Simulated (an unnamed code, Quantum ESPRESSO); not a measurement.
## RbPbCl3 (Pm-3m): modes at Γ and the response to a field

Aim: the zone-centre modes of RbPbCl3 (Pm-3m).

Program: Quantum ESPRESSO 7.5. Level of theory: DFT LDA, scalar-relativistic, plane waves, PseudoDojo norm-conserving pseudopotentials. Results are calculated unless marked as measured.

### Step 1. The structure

The structure is cubic, space group Pm-3m (No. 221). The conventional cell has a = 5.723 Å, b = 5.723 Å, c = 5.723 Å, α = 90.00°, β = 90.00°, γ = 90.00°. Rb has 12 Cl at 4.05 Å nearest. Nearest to Pb lie 6 Cl at 2.86 Å. Cl has 2 Pb at 2.86 Å and 4 Rb at 4.05 Å nearest. Farther neighbours and most contacts between anions are not listed.

### Step 2. A first look

Before anything dear is run, a loose run with smearing shows whether this is a metal and how far the cell is from rest.

File probe.in:

```
 &control
    calculation='scf',
    prefix='x',
    outdir='./tmp',
    pseudo_dir='./pseudo',
    tprnfor=.true.,
    tstress=.true.,
    verbosity='high',
 /
 &system
    ibrav=1,
    celldm(1)=10.81504623,
    nat=5,
    ntyp=3,
    ecutwfc=48.0,
    occupations='smearing',
    smearing='gaussian',
    degauss=0.01,
 /
 &electrons
    conv_thr=1.0d-07,
    mixing_beta=0.7,
    electron_maxstep=100,
 /
ATOMIC_SPECIES
 Rb     85.4678  Rb.upf
 Pb    207.2000  Pb.upf
 Cl     35.4500  Cl.upf
ATOMIC_POSITIONS crystal
 Rb     0.500000000   0.500000000   0.500000000
 Pb     0.000000000   0.000000000   0.000000000
 Cl     0.500000000   0.000000000   0.000000000
 Cl     0.000000000   0.500000000   0.000000000
 Cl     0.000000000   0.000000000   0.500000000
K_POINTS automatic
 4 4 4 0 0 0
```

Started as:

```console
> OMP_NUM_THREADS=1 mpirun -n 4 pw.x -nk 4 -in probe.in > probe.out
```

What it wrote:

```text
[banners, grids, parts of the stress and lines that vanish by symmetry left out]
Program PWSCF v.7.5
     bravais-lattice index     =            1
     lattice parameter (alat)  =      10.8150  a.u.
[...]
kinetic-energy cutoff     =      48.0000  Ry
     charge density cutoff     =     192.0000  Ry
     scf convergence threshold =      1.0E-07
[...]
Exchange-correlation= SLA  PW   NOGX NOGC
                           (   1   4   0   0   0   0   0)
[...]
48 Sym. Ops., with inversion, found
[...]
(     0          1          0      )
                  (     0          0          1      )
[...]
(  0.0000000  1.0000000  0.0000000 )
                  (  0.0000000  0.0000000  1.0000000 )
[...]
(     0         -1          0      )
                  (     0          0          1      )
[...]
( -1.0000000  0.0000000  0.0000000 )
                  (  0.0000000  1.0000000  0.0000000 )
[...]
number of k points=    10  Gaussian smearing, width (Ry)=  0.0100
[...]
End of self-consistent calculation
[...]
the Fermi energy is     3.1127 ev
!    total energy              =    -293.63365837 Ry
[...]
convergence has been achieved in   7 iterations
[...]
atom    1 type  1   force =     0.00000000    0.00000000    0.00000000
     atom    2 type  2   force =     0.00000000    0.00000000    0.00000000
     atom    3 type  3   force =     0.00000000    0.00000000    0.00000000
     atom    4 type  3   force =     0.00000000    0.00000000    0.00000000
     atom    5 type  3   force =     0.00000000    0.00000000    0.00000000
[...]
Total force =     0.000000     Total SCF correction =     0.000000
[...]
total   stress  (Ry/bohr**3)                   (kbar)     P=      -26.49
[...]
XML data file, charge density, pseudopotentials, collected wavefunctions

   JOB DONE.
```

Wall time 7.2 s (4 MPI ranks of Arm Neoverse V2, shared host); 28 s of CPU time.

This step gave:

| Item | Value |
| --- | --- |
| volume per atom | 37.49 Å³ |
| pressure | -2.649 GPa |
| gap on the k-mesh | 2.013 eV |

A gap of 2.0 eV opens on this mesh, so the crystal is taken as an insulator; the start stands at -2.6 GPa.

### Step 3. Relaxation

Frequencies change by per cents with a per cent of volume, so the structure is first brought to rest at this level of theory.

File relax.in:

```
 &control
    calculation='vc-relax',
    prefix='x',
    outdir='./tmp',
    pseudo_dir='./pseudo',
    tprnfor=.true.,
    tstress=.true.,
    forc_conv_thr=2.0d-05,
    etot_conv_thr=1.0d-07,
    nstep=40,
 /
 &system
    ibrav=1,
    celldm(1)=10.81504623,
    nat=5,
    ntyp=3,
    ecutwfc=48.0,
    occupations='fixed',
    nbnd=24,
 /
 &electrons
    conv_thr=1.0d-11,
    mixing_beta=0.7,
    electron_maxstep=100,
 /
 &ions
 /
 &cell
    press_conv_thr=0.1,
 /
ATOMIC_SPECIES
 Rb     85.4678  Rb.upf
 Pb    207.2000  Pb.upf
 Cl     35.4500  Cl.upf
ATOMIC_POSITIONS crystal
 Rb     0.500000000   0.500000000   0.500000000
 Pb     0.000000000   0.000000000   0.000000000
 Cl     0.500000000   0.000000000   0.000000000
 Cl     0.000000000   0.500000000   0.000000000
 Cl     0.000000000   0.000000000   0.500000000
K_POINTS automatic
 4 4 4 0 0 0
```

Started as:

```console
> OMP_NUM_THREADS=1 mpirun -n 4 pw.x -nk 4 -in relax.in > relax.out
```

What it wrote:

```text
[banners, grids, parts of the stress and lines that vanish by symmetry left out]
[banner, memory and clock lines left out]
Program PWSCF v.7.5

[...]
kinetic-energy cutoff     =      48.0000  Ry
     charge density cutoff     =     192.0000  Ry
     scf convergence threshold =      1.0E-11
[...]
energy convergence thresh.=      1.0E-07
     force convergence thresh. =      2.0E-05
     press convergence thresh. =      1.0E-01
     Exchange-correlation= SLA  PW   NOGX NOGC
                           (   1   4   0   0   0   0   0)
[...]
48 Sym. Ops., with inversion, found
[...]
number of k points=    10
[...]
End of self-consistent calculation
[...]
highest occupied, lowest unoccupied level (ev):     2.4389    4.4518
!    total energy              =    -293.63365839 Ry
[...]
convergence has been achieved in  11 iterations
[...]
atom    1 type  1   force =     0.00000000    0.00000000    0.00000000
     atom    2 type  2   force =     0.00000000    0.00000000    0.00000000
     atom    3 type  3   force =     0.00000000    0.00000000    0.00000000
     atom    4 type  3   force =     0.00000000    0.00000000    0.00000000
     atom    5 type  3   force =     0.00000000    0.00000000    0.00000000
     Total force =     0.000000     Total SCF correction =     0.000000
[...]
total   stress  (Ry/bohr**3)                   (kbar)     P=      -26.48
[...]
number of bfgs steps    =   0
[...]
CELL_PARAMETERS (alat= 10.81504623)
[...]
ATOMIC_POSITIONS (crystal)
Rb               0.5000000000        0.5000000000        0.5000000000
Pb               0.0000000000        0.0000000000        0.0000000000
Cl               0.5000000000        0.0000000000        0.0000000000
Cl               0.0000000000        0.5000000000        0.0000000000
[...]
New effective cutoffs (rho, wfc):  193.45   48.43
[...]
End of self-consistent calculation
[...]
highest occupied, lowest unoccupied level (ev):     2.6211    4.5860
!    total energy              =    -293.63656960 Ry
[...]
convergence has been achieved in   7 iterations
[...]
atom    1 type  1   force =     0.00000000    0.00000000    0.00000000
     atom    2 type  2   force =     0.00000000    0.00000000    0.00000000
     atom    3 type  3   force =     0.00000000    0.00000000    0.00000000
     atom    4 type  3   force =     0.00000000    0.00000000    0.00000000
     atom    5 type  3   force =     0.00000000    0.00000000    0.00000000
     Total force =     0.000000     Total SCF correction =     0.000000
[...]
total   stress  (Ry/bohr**3)                   (kbar)     P=      -23.87
[...]
number of bfgs steps    =   1
[...]
WARNING: bfgs curvature condition failed, Theta= 0.896
[...]
CELL_PARAMETERS (alat= 10.81504623)
[...]
ATOMIC_POSITIONS (crystal)
[...]
New effective cutoffs (rho, wfc):  196.10   49.09
[...]
End of self-consistent calculation
[...]
highest occupied, lowest unoccupied level (ev):     2.9031    4.7914
!    total energy              =    -293.64030529 Ry
[...]
convergence has been achieved in   9 iterations
[...]
atom    1 type  1   force =     0.00000000    0.00000000    0.00000000
     atom    2 type  2   force =     0.00000000    0.00000000    0.00000000
     atom    3 type  3   force =     0.00000000    0.00000000    0.00000000
[...]
number of bfgs steps    =   3
[...]
CELL_PARAMETERS (alat= 10.81504623)
[...]
ATOMIC_POSITIONS (crystal)
[...]
New effective cutoffs (rho, wfc):  206.54   51.70
[...]
End of self-consistent calculation
[...]
highest occupied, lowest unoccupied level (ev):     4.0601    5.6085
!    total energy              =    -293.64678800 Ry
[...]
convergence has been achieved in  10 iterations
[...]
Total force =     0.000000     Total SCF correction =     0.000000
[...]
total   stress  (Ry/bohr**3)                   (kbar)     P=        0.15
[...]
number of bfgs steps    =   4
[...]
CELL_PARAMETERS (alat= 10.81504623)
[...]
ATOMIC_POSITIONS (crystal)
[...]
New effective cutoffs (rho, wfc):  206.47   51.68
[...]
End of self-consistent calculation
[...]
highest occupied, lowest unoccupied level (ev):     4.0514    5.6025
!    total energy              =    -293.64678830 Ry
[...]
convergence has been achieved in   7 iterations
[...]
Total force =     0.000000     Total SCF correction =     0.000000
[...]
total   stress  (Ry/bohr**3)                   (kbar)     P=       -0.01
[...]
number of bfgs steps    =   5
[...]
small trust_radius: resetting bfgs history
[...]
CELL_PARAMETERS (alat= 10.81504623)
[...]
ATOMIC_POSITIONS (crystal)
[...]
New effective cutoffs (rho, wfc):  206.47   51.68
[...]
End of self-consistent calculation
[...]
highest occupied, lowest unoccupied level (ev):     4.0515    5.6026
!    total energy              =    -293.64678830 Ry
[...]
convergence has been achieved in   3 iterations
[...]
atom    3 type  3   force =     0.00000000    0.00000000    0.00000000
     atom    4 type  3   force =     0.00000000    0.00000000    0.00000000
     atom    5 type  3   force =     0.00000000    0.00000000    0.00000000
     Total force =     0.000000     Total SCF correction =     0.000000
[...]
total   stress  (Ry/bohr**3)                   (kbar)     P=       -0.01
[...]
bfgs converged in   7 scf cycles and   6 bfgs steps
[...]
End of BFGS Geometry Optimization
     Final enthalpy           =    -293.6467883034 Ry
     File ./tmp/x.bfgs deleted, as requested
[...]
CELL_PARAMETERS (alat= 10.81504623)
[...]
ATOMIC_POSITIONS (crystal)
[...]
Cl               0.0000000000        0.5000000000        0.0000000000
Cl               0.0000000000        0.0000000000        0.5000000000
[...]
Final scf calculation at the relaxed structure.
[...]
kinetic-energy cutoff     =      48.0000  Ry
     charge density cutoff     =     192.0000  Ry
     scf convergence threshold =      1.0E-13
[...]
press convergence thresh. =      1.0E-01
     Exchange-correlation= SLA  PW   NOGX NOGC
                           (   1   4   0   0   0   0   0)
[...]
48 Sym. Ops., with inversion, found
[...]
number of k points=    10
[...]
c_bands:  1 eigenvalues not converged
     c_bands:  1 eigenvalues not converged
[...]
End of self-consistent calculation
[...]
highest occupied, lowest unoccupied level (ev):     4.0518    5.6025
!    total energy              =    -293.64555132 Ry
[...]
convergence has been achieved in  12 iterations
[...]
atom    1 type  1   force =     0.00000000    0.00000000    0.00000000
     atom    2 type  2   force =     0.00000000    0.00000000    0.00000000
     atom    3 type  3   force =     0.00000000    0.00000000    0.00000000
     atom    4 type  3   force =     0.00000000    0.00000000    0.00000000
     atom    5 type  3   force =     0.00000000    0.00000000    0.00000000
     Total force =     0.000000     Total SCF correction =     0.000000
[...]
total   stress  (Ry/bohr**3)                   (kbar)     P=       -1.80
[...]
XML data file, charge density, pseudopotentials, collected wavefunctions
```

Run time: 53 s. Hardware: 4 MPI ranks.

Step by step:

| step | energy less that of the first step (eV) | largest force (eV/Å) | pressure (GPa) | volume (Å³) |
| --- | --- | --- | --- | --- |
| 1 | 0.0000 | 0.0000 | -2.65 | 187.45 |
| 2 | -0.0396 | 0.0000 | -2.39 | 184.93 |
| 3 | -0.0904 | 0.0000 | -1.96 | 181.20 |
| 4 | -0.1461 | 0.0000 | -1.26 | 175.68 |
| 5 | -0.1786 | 0.0000 | 0.01 | 167.63 |
| 6 | -0.1786 | 0.0000 | 0.00 | 167.72 |
| 7 | -0.1786 | 0.0000 | 0.00 | 167.72 |
| 8 | -0.1618 | 0.0000 | -0.18 | 167.72 |

| conventional cell, symmetrised | before | after | change |
| --- | --- | --- | --- |
| a (Å) | 5.723 | 5.515 | -3.6 % |
| b (Å) | 5.723 | 5.515 | -3.6 % |
| c (Å) | 5.723 | 5.515 | -3.6 % |
| volume (Å³/atom) | 37.49 | 33.54 | -10.5 % |

Final coordinates:

```xyz
5
Lattice="5.5148 0.0000 0.0000 0.0000 5.5148 0.0000 0.0000 0.0000 5.5148" Properties=species:S:1:pos:R:3 pbc="T T T"
Rb    2.7574    2.7574    2.7574
Pb    0.0000    0.0000    0.0000
Cl    2.7574    0.0000    0.0000
Cl    0.0000    2.7574    0.0000
Cl    0.0000    0.0000    2.7574
```

The last row of the table of steps is pw.x's closing run on a basis chosen anew for the final cell, so its energy can jump.

Numbers from this step:

* volume per atom: 33.54 Å³
* pressure: -0.1800 GPa
* gap on the k-mesh: 1.551 eV

The volume changes by -10.5 % from the cell with which this run began.

### Step 4. Self-consistent run for the response

The response is built on this ground state, so it is converged far tighter than an energy would need. With a gap, occupations are fixed, which also allows the response to an electric field.

File scf.in:

```
 &control
    calculation='scf',
    prefix='x',
    outdir='./tmp',
    pseudo_dir='./pseudo',
    tprnfor=.true.,
    tstress=.true.,
 /
 &system
    ibrav=1,
    celldm(1)=10.42147254,
    nat=5,
    ntyp=3,
    ecutwfc=48.0,
    occupations='fixed',
    nbnd=24,
 /
 &electrons
    conv_thr=1.0d-12,
    mixing_beta=0.7,
    electron_maxstep=100,
 /
ATOMIC_SPECIES
 Rb     85.4678  Rb.upf
 Pb    207.2000  Pb.upf
 Cl     35.4500  Cl.upf
ATOMIC_POSITIONS crystal
 Rb     0.500000000   0.500000000   0.500000000
 Pb     0.000000000   0.000000000   0.000000000
 Cl     0.500000000   0.000000000   0.000000000
 Cl     0.000000000   0.500000000   0.000000000
 Cl     0.000000000   0.000000000   0.500000000
K_POINTS automatic
 4 4 4 0 0 0
```

Started as:

```console
> OMP_NUM_THREADS=1 mpirun -n 4 pw.x -nk 4 -in scf.in > scf.out
```

What it wrote:

```text
[banners, grids, parts of the stress and lines that vanish by symmetry left out]
[banner, memory and clock lines left out]
Program PWSCF v.7.5

[...]
kinetic-energy cutoff     =      48.0000  Ry
     charge density cutoff     =     192.0000  Ry
     scf convergence threshold =      1.0E-12
[...]
Exchange-correlation= SLA  PW   NOGX NOGC
                           (   1   4   0   0   0   0   0)
[...]
48 Sym. Ops., with inversion, found
[...]
number of k points=    10
[...]
End of self-consistent calculation
[...]
highest occupied, lowest unoccupied level (ev):     4.0518    5.6025
!    total energy              =    -293.64555132 Ry
[...]
convergence has been achieved in  11 iterations
[...]
atom    1 type  1   force =     0.00000000    0.00000000    0.00000000
     atom    2 type  2   force =     0.00000000    0.00000000    0.00000000
     atom    3 type  3   force =     0.00000000    0.00000000    0.00000000
     atom    4 type  3   force =     0.00000000    0.00000000    0.00000000
     atom    5 type  3   force =     0.00000000    0.00000000    0.00000000
     Total force =     0.000000     Total SCF correction =     0.000000
[...]
total   stress  (Ry/bohr**3)                   (kbar)     P=       -1.80
[...]
XML data file, charge density, pseudopotentials, collected wavefunctions
```

Wall time 9.1 s (4 MPI ranks); 36 s of CPU time.

The cell stands at -0.18 GPa, close enough for phonons.

(Part 1 of 4 ends here.)

[Host names and launcher messages were left out of these logs when they were recorded.]

[Logs are printed without paths, hosts, clocks, repeated set-up lines and the standing remarks that a program may print on its own settings, such as how far it seeks lower states.]

[Hosts, paths, dates, database ids (printed as entryN), source tags and the programs' standing remarks are cut or masked in the printed files.]
